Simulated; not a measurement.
# InP (F-43m) under uniaxial strain along [001]

Aim: how do the optical modes of InP (F-43m) shift and split under this strain?

Program: an electronic-structure code. Level of theory: DFT LDA, scalar-relativistic, plane waves, PAW; PAW set soft_1. Results are calculated unless marked as measured.

Report form: the programs' logs are mostly left out.

The database entry behind the starting cell differs from later determinations by our own check (0.1 to 0.3 % short, probably kX units), so it need not match the best structure at ambient conditions.

In doubt: the program warns that the response may not be converged on this k-mesh (steps 4, 6), which bears on the force constants and all frequencies.

### Step 1. Set-up

It takes space group F-43m (No. 216, cubic). The conventional cell has a = 5.861 Å, b = 5.861 Å, c = 5.861 Å, α = 90.00°, β = 90.00°, γ = 90.00°. P has 4 In at 2.54 Å nearest. Nearest to In lie 4 P at 2.54 Å. Farther neighbours are not listed.

### Step 2. Bringing the structure to rest

The cell and atoms are relaxed, since residual forces and stress would shift the frequencies.

input.yaml

```yaml
crystal:
  lattice:
    - [0.0, 2.9305, 2.9305]
    - [2.9305, 0.0, 2.9305]
    - [2.9305, 2.9305, 0.0]
  atoms:
    - { symbol: P, position: [0.75, 0.75, 0.75] }
    - { symbol: In, position: [0.0, 0.0, 0.0] }
kpoints:
  mp_grid: { grid: [10, 10, 10] }
hamiltonian:
  xc: lda
  pseudopotentials: { kind: paw, paw: { folder: soft_1 }, xc_functional: pbe }
scf:
  occupations: { method: gaussian, width: 0.02 }
output:
  forces: true
  stress: true
  eigenvalues: true
  write_density: true
  write_potential: true
  elf: true
  volumetric_format: npy
relax:
  adjacent_minimum: "off"
  f_tol: 0.005
  max_steps: 80
  cell: { stress_tol: 0.05 }
```

Command:

```sh
> dft run input.yaml --threads 4 --pin off --max-ram 10240MiB --backend cpu --events-out ev --progress --plain --runs-dir out
```

The job ended after 3.6 s (4 threads of Arm Neoverse V2, shared host; peak memory 0.34 GiB; 13 s of CPU time).

Step by step:

```tsv
step	energy less that of the first step (eV)	largest force component (eV/Å)	pressure (GPa)	volume (Å³)
1	0.0000	0.0000	-1.20	50.33
2	-0.0034	0.0000	0.19	49.32
3	-0.0034	0.0000	-0.01	49.46
4*	-0.0033	0.0000	-0.01	49.46
```

Relaxation steps marked * repeat the geometry before them on a plane-wave basis chosen anew for their cell, so energy and pressure can jump there.

The run keeps the 24 symmetry operations that it works with, so distortions that break them were not tested.

```tsv
conventional cell, symmetrised	before	after	change
a (Å)	5.861	5.827	-0.6 %
b (Å)	5.861	5.827	-0.6 %
c (Å)	5.861	5.827	-0.6 %
volume (Å³/atom)	25.17	24.73	-1.7 %
```

Final coordinates:

```cif
data_structure
_symmetry_space_group_name_H-M 'P 1'
_symmetry_Int_Tables_number 1
_cell_length_a 4.1203
_cell_length_b 4.1203
_cell_length_c 4.1203
_cell_angle_alpha 60.000
_cell_angle_beta 60.000
_cell_angle_gamma 60.000
_cell_volume 49.46
loop_
_atom_site_label
_atom_site_type_symbol
_atom_site_fract_x
_atom_site_fract_y
_atom_site_fract_z
_atom_site_occupancy
P1 P 0.75000 0.75000 0.75000 1
In2 In 0.00000 0.00000 0.00000 1
```

Numbers from this step:

* pressure: -0.007782 GPa
* gap on the k-mesh: 0.5747 eV
* volume per atom: 24.73 Å³

Valence density in the ac plane of a cell with a along [110], b along [-110] and c along [001] of the cube at fractional y = 0.000, with atoms of P and In within 0.2 Å of it. It is the smooth field of the valence electrons, not physical close to the nuclei.

Values in units of 1e0 e/Å³, 9 rows by 16 columns, each cell a mean:
```
5.5 1.6 0.2 0.1 0.1 0.1 0.8 4.4 5.5 1.6 0.2 0.1 0.1 0.1 0.8 4.4
0.5 0.2 0.1 0.0 0.0 0.0 0.2 0.4 0.5 0.2 0.1 0.0 0.0 0.0 0.2 0.4
0.1 0.1 0.0 0.0 0.0 0.0 0.0 0.1 0.1 0.1 0.0 0.0 0.0 0.0 0.0 0.1
0.0 0.0 0.0 0.0 0.0 0.0 0.0 0.0 0.0 0.0 0.0 0.0 0.0 0.0 0.0 0.0
0.0 0.0 0.1 0.2 0.2 0.1 0.0 0.0 0.0 0.0 0.1 0.2 0.2 0.1 0.0 0.0
0.0 0.1 0.3 0.5 0.6 0.4 0.1 0.0 0.0 0.1 0.3 0.5 0.6 0.4 0.1 0.0
0.1 0.2 0.5 0.4 0.3 0.6 0.3 0.1 0.1 0.2 0.5 0.4 0.3 0.6 0.3 0.1
1.1 0.5 0.6 0.7 0.6 0.6 0.5 0.9 1.1 0.5 0.6 0.7 0.6 0.6 0.5 0.9
7.2 2.1 0.4 0.3 0.3 0.3 1.1 5.7 7.2 2.1 0.4 0.3 0.3 0.3 1.1 5.7
```
Columns run along a (8.2 Å), rows up along c (5.8 Å), edges of the conventional cell, whose origin can differ from the input's. Atoms in or near the plane, at fractional coordinates: P at (0.75, 0.25), P at (0.25, 0.25), In at (0.50, 0.00), In at (0.00, 0.00).

Electrostatic potential energy in the ac plane of a cell with a along [110], b along [-110] and c along [001] of the cube at fractional y = 0.000, with atoms of P and In within 0.2 Å of it. With pseudopotentials it is smooth inside the atoms' cores, unlike the true potential.

Ten even steps from '_' (-41 eV) to '@' (11 eV), each cell a mean:
```
..::==%%@@@@@@@@%%==::....--**@@@@@@@@@@**::..
::--**%%@@@@@@@@%%**--::--++%%@@@@@@@@@@%%++--
**##%%@@@@@@@@@@@@%%##****%%@@@@@@@@@@@@@@%%**
@@@@@@@@@@@@@@@@@@@@@@@@@@@@@@@@@@@@@@@@@@@@@@
@@@@@@@@@@@@@@@@@@@@@@@@@@@@@@@@@@@@@@@@@@@@@@
@@@@@@@@@@@@@@@@@@@@@@@@@@@@@@@@@@@@@@@@@@@@@@
@@@@@@@@@@@@@@@@@@@@@@@@@@@@@@@@@@@@@@@@@@@@@@
@@@@@@@@@@@@@@@@@@@@@@@@@@@@@@@@@@@@@@@@@@@@@@
@@@@@@@@@@@@@@@@@@@@@@@@@@@@@@@@@@@@@@@@@@@@@@
@@@@@@@@##++**##@@@@@@@@@@@@@@%%**++**%%@@@@@@
@@@@@@##--____--##@@@@@@@@@@%%**..__..**%%@@@@
@@@@@@**..____..**@@@@@@@@@@%%--______==%%@@@@
%%%%%%##..____::##%%%%%%%%%%%%==______==%%%%%%
==++##%%++::::++%%##++====**%%##--::==##%%**==
::::++%%%%####%%%%++::::::==##%%%%##%%%%##--::
..::==%%@@@@@@@@%%==::....::**%%@@@@@@%%**::..
```
Columns run along a (8.2 Å; values clipped at the 3rd and 97th percentile), rows up along c (5.8 Å), edges of the conventional cell, whose origin can differ from the input's. Atoms in or near the plane, at fractional coordinates: P at (0.75, 0.25), P at (0.25, 0.25), In at (0.50, 0.00), In at (0.00, 0.00).

ELF in the ac plane of a cell with a along [110], b along [-110] and c along [001] of the cube at fractional y = 0.000, with atoms of P and In within 0.2 Å of it. It is the smooth field of the valence electrons, not physical close to the nuclei.

Ten even steps from '_' (0.01) to '@' (0.85), each cell a mean:
```
__..::::::::::::::::..____::::::--::--::::::__
..::::::..____..::::::..::::::::..__..::::::::
::::::..________..::::::::::::..______..::::::
::::....________....::::::::..__________..::::
....________________........______________....
______________________________________________
________......__________________......________
______..--====--..__________..::--==--::______
____..==**%%##**==..______..--++##%%##++--____
__..==**%%%%%%%%**--..____::++##%%%%%%##++::__
..::**%%##====##%%**::....==##%%++==++%%##==..
::==##@@++____++@@##--::::++%%%%::__::%%%%++::
::--##@@##..::%%@@##--::::++%%@@==..==@@%%==::
::::==%%@@####@@%%==::::::--**@@@@##@@@@**--::
__..::++%%@@@@%%++::..__..::--##@@@@@@##--::..
____::--++****++--::______..::==******==::..__
```
Columns run along a (8.2 Å), rows up along c (5.8 Å), edges of the conventional cell, whose origin can differ from the input's. Atoms in or near the plane, at fractional coordinates: P at (0.75, 0.25), P at (0.25, 0.25), In at (0.50, 0.00), In at (0.00, 0.00).

In this step the volume went from 25.17 to 24.73 Å³/atom.

### Step 3. Tight relaxation

A first tight relaxation and response on 12×12×12 k points, not shown, drew a warning on the mesh, so the tight relaxation is repeated on 20×20×20 points.

input.yaml

```yaml
crystal:
  lattice:
    - [0.0, 2.9134906291, 2.9134906291]
    - [2.9134906291, 0.0, 2.9134906291]
    - [2.9134906291, 2.9134906291, 0.0]
  atoms:
    - { symbol: P, position: [0.75, 0.75, 0.75] }
    - { symbol: In, position: [0.0, 0.0, 0.0] }
kpoints:
  mp_grid: { grid: [20, 20, 20] }
hamiltonian:
  xc: lda
  pseudopotentials: { kind: paw, paw: { folder: soft_1 }, xc_functional: pbe }
scf:
  occupations: { method: fixed }
output:
  forces: true
  stress: true
  eigenvalues: true
relax:
  adjacent_minimum: "off"
  f_tol: 0.001
  max_steps: 60
  cell: { stress_tol: 0.01 }
```

Run time: 8.6 s. Hardware: 4 threads; peak memory 0.49 GiB; 33 s of CPU time.

Little changed from the start: no atom moved by 0.005 Å and no cell edge by 0.1 %.

This step gave:

- pressure: -2.90e-4 GPa
- gap on the k-mesh: 0.5750 eV

The forces vanish by symmetry and the pressure is 0.000 GPa, within the tolerances set. The cell now holds 24.73 Å³/atom.

### Step 4. Modes at rest

The modes at rest are the reference of the series, and the response to a field gives the dielectric tensor and the Born charges.

Changes to input.yaml since step 3:

```diff
@@ -16,9 +16,6 @@
 output:
-  forces: true
-  stress: true
   eigenvalues: true
-relax:
-  adjacent_minimum: "off"
-  f_tol: 0.001
-  max_steps: 60
-  cell: { stress_tol: 0.01 }
+phonons:
+  method: dfpt
+  dielectric: true
+  rigid_motions: translations
```

Run time: 2.1 min. Hardware: 4 threads; peak memory 3.1 GiB.

This step gave:

```
sum-rule residual before enforcement                    : 1.13e-4 eV/Å²
miss of the charge sum rule                             : 6.08e-4 e
estimated error of the dielectric tensor                : 0.03444
estimated error of the Born charges                     : 0.01413 e
point group                                             : -43m
highest optical mode at the zone centre (no LO-TO term) : 303.6 cm⁻¹
lowest optical zone-centre mode                         : 303.6 cm⁻¹
mean high-frequency dielectric constant                 : 11.64
largest Born charge (third of the trace)                : -2.464 e
mean static dielectric constant                         : 14.33
top of the zone-centre spectrum with the field          : 336.8 cm⁻¹
```

Without the LO-TO term. Patterns of degenerate modes are one choice out of their space. The modes at Γ (shares of kinetic energy by element, %):

```tsv
mode	frequency (cm⁻¹)	symmetry	P %	In %
1	0.0	acoustic	21	79
2	0.0	acoustic	21	79
3	0.0	acoustic	21	79
4	303.6	T2	79	21
5	303.6	T2	79	21
6	303.6	T2	79	21
```

Displacements in mode 5 (303.6 cm⁻¹), the largest set to 1:
```
P1   0.00  1.00  0.00
In2  0.00 -0.27  0.00
```

Optical modes at the zone centre, without and with the macroscopic field of the longitudinal modes; each column is sorted by frequency, so a row need not hold one and the same mode. Modes with and without the field, by row:

```tsv
rank among optical modes	no field (cm⁻¹)	q along (1, 0, 0) (cm⁻¹)
1	303.6	303.6
2	303.6	303.6
3	303.6	336.8
```

Born charge (rows field, columns displacement) (e), principal values of the symmetric part by kind of site:

```tsv
atom	atoms with these values	low	middle	high	mean
P1	1	-2.46	-2.46	-2.46	-2.46
In2	1	2.46	2.46	2.46	2.46
```

In full for In2:

```
2.46 0.00 0.00
0.00 2.46 0.00
0.00 0.00 2.46
```

High-frequency dielectric tensor:

```
11.64  0.00  0.00
 0.00 11.64  0.00
 0.00  0.00 11.64
```

Static dielectric tensor (ions relaxed, fixed cell):

```
14.33  0.00  0.00
 0.00 14.33  0.00
 0.00  0.00 14.33
```

Transverse modes. Infrared lines, with heights relative to the strongest:

```tsv
position (cm⁻¹)	label	relative intensity
304	T2	100
```

Before it was imposed, the acoustic sum rule was missed by 1.1e-4 eV/Å² and the charge sum rule by 6.1e-4 e. Small misses are needed for a sound result but don't prove that mesh and cutoff are converged. The lowest optical mode is real, 304 cm⁻¹.

The log warns of the k mesh: “the force constants stand on the 20×20×20 k-mesh, whose period is 11.28 times the interband length at k = (0.0000, 0.0000, 0.0000), direct gap 0.575 eV, under 14: take them and everything formed from them as unconverged”. So the frequencies of this run count as unconverged too.

### Step 5. Relaxation of a member: uniaxial strain of +2 % along [001]

The cell takes a uniaxial strain of +2 % along [001]. The strained length and the angles are held, while the rest of the cell and the atoms relax.

input.yaml, the sections that differ from step 4:

```yaml
crystal:
  lattice:
    - [0.0, 2.9031408859, 2.9717604417]
    - [2.9031408859, 0.0, 2.9717604417]
    - [2.9031408859, 2.9031408859, 0.0]
  atoms:
    - { symbol: P, position: [0.75, 0.75, 0.75] }
    - { symbol: In, position: [0.0, 0.0, 0.0] }
  conventional_axes: [[-1, 1, 1], [1, -1, 1], [1, 1, -1]]
scf:
  occupations: { method: gaussian, width: 0.02 }
output:
  forces: true
  stress: true
  eigenvalues: true
relax:
  adjacent_minimum: "off"
  f_tol: 0.001
  max_steps: 60
  cell: { stress_tol: 0.01, fix: [c, angles] }
# kpoints, hamiltonian: as in step 4
# phonons: removed
```

Run time: 40 s. Hardware: 4 threads; peak memory 0.79 GiB; 2.6 min of CPU time.

Relaxation path:

```tsv
step	energy less that of the first step (eV)	largest force component (eV/Å)	pressure (GPa)	volume (Å³)
1	0.0000	0.0000	-0.89	50.09
2	-0.0006	0.0000	-0.37	49.71
3	-0.0006	0.0000	-0.42	49.74
4*	-0.0006	0.0000	-0.42	49.74
```

Relaxation steps marked * repeat the geometry before them on a plane-wave basis chosen anew for their cell, so energy and pressure can jump there.

The run keeps the 8 symmetry operations that it works with, so distortions that break them were not tested.

```tsv
conventional cell, symmetrised	before	after	change
a (Å)	4.106	4.091	-0.3 %
b (Å)	4.106	4.091	-0.3 %
c (Å)	5.944	5.944	+0.0 %
volume (Å³/atom)	25.05	24.87	-0.7 %
```

Final coordinates:

```xyz
2
Lattice="0.0000 2.8930 2.9718 2.8930 0.0000 2.9718 2.8930 2.8930 0.0000" Properties=species:S:1:pos:R:3 pbc="T T T"
P     4.3395    4.3395    4.4576
In    0.0000    0.0000    0.0000
```

This step gave:

- pressure: -0.4175 GPa
- gap on the k-mesh: 0.4958 eV
- volume per atom: 24.87 Å³

The forces vanish by symmetry.

The cell shrank by 0.7 % in volume.

### Step 6. Zone-centre modes of the member: uniaxial strain of +2 % along [001]

The zone-centre modes follow for uniaxial strain of +2 % along [001], with the response to a field.

input.yaml, the sections that differ from step 5:

```yaml
crystal:
  lattice:
    - [0.0, 2.8930095274, 2.9717604417]
    - [2.8930095274, 0.0, 2.9717604417]
    - [2.8930095274, 2.8930095274, 0.0]
  atoms:
    - { symbol: P, position: [0.75, 0.75, 0.75] }
    - { symbol: In, position: [0.0, 0.0, 0.0] }
scf:
  occupations: { method: fixed }
output:
  eigenvalues: true
phonons:
  method: dfpt
  dielectric: true
  rigid_motions: translations
# kpoints, hamiltonian: as in step 5
# relax: removed
```

Run time: 9.6 min. Hardware: 4 threads; peak memory 7.5 GiB.

This step gave:

```
sum-rule residual before enforcement                    : 1.17e-4 eV/Å²
miss of the charge sum rule                             : 7.48e-4 e
estimated error of the dielectric tensor                : 0.03500
estimated error of the Born charges                     : 0.01496 e
point group                                             : -42m
highest optical mode at the zone centre (no LO-TO term) : 303.4 cm⁻¹
lowest optical zone-centre mode                         : 299.9 cm⁻¹
mean high-frequency dielectric constant                 : 11.80
largest Born charge (third of the trace)                : -2.476 e
mean static dielectric constant                         : 14.55
top of the zone-centre spectrum with the field          : 338.1 cm⁻¹
```

Without the LO-TO term. Patterns of degenerate modes are one choice out of their space. Modes at Γ, with each element's share of the kinetic energy:

```tsv
mode	frequency (cm⁻¹)	symmetry	P %	In %
1	0.0	acoustic	21	79
2	0.0	acoustic	21	79
3	0.0	acoustic	21	79
4	299.9	E	79	21
5	299.9	E	79	21
6	303.4	B2	79	21
```

Transverse modes. Infrared lines, with heights relative to the strongest:

```tsv
position (cm⁻¹)	label	relative intensity
300	E	100
303	B2	54
```

Without the LO-TO term the lowest optical mode is real, 300 cm⁻¹, and the highest lies at 303.4 cm⁻¹.

The log warns of the k mesh: “the force constants stand on the 20×20×20 k-mesh, whose period is 10.56 times the interband length at k = (0.0000, 0.0000, 0.0000), direct gap 0.496 eV, under 14: take them and everything formed from them as unconverged”. So the frequencies of this run count as unconverged too.

### Step 7. Relaxation of a member: uniaxial strain of -2 % along [001]

The cell takes a uniaxial strain of -2 % along [001]. The strained length and the angles are held, while the rest of the cell and the atoms relax.

input.yaml, the sections that differ from step 6:

```yaml
crystal:
  lattice:
    - [0.0, 2.9240816045, 2.8552208165]
    - [2.9240816045, 0.0, 2.8552208165]
    - [2.9240816045, 2.9240816045, 0.0]
  atoms:
    - { symbol: P, position: [0.75, 0.75, 0.75] }
    - { symbol: In, position: [0.0, 0.0, 0.0] }
  conventional_axes: [[-1, 1, 1], [1, -1, 1], [1, 1, -1]]
scf:
  occupations: { method: gaussian, width: 0.02 }
output:
  forces: true
  stress: true
  eigenvalues: true
relax:
  adjacent_minimum: "off"
  f_tol: 0.001
  max_steps: 60
  cell: { stress_tol: 0.01, fix: [c, angles] }
# kpoints, hamiltonian: as in step 6
# phonons: removed
```

It took 37 s on 4 threads; peak memory 0.77 GiB; 2.4 min of CPU time.

(Continued in part 2 of 2.)

[Logs are printed without paths, hosts, clocks, repeated set-up lines and the standing remarks that a program may print on its own settings, such as how far it seeks lower states.]

[Hosts, paths, dates, database ids (printed as entryN), source tags and the programs' standing remarks are cut or masked in the printed files.]
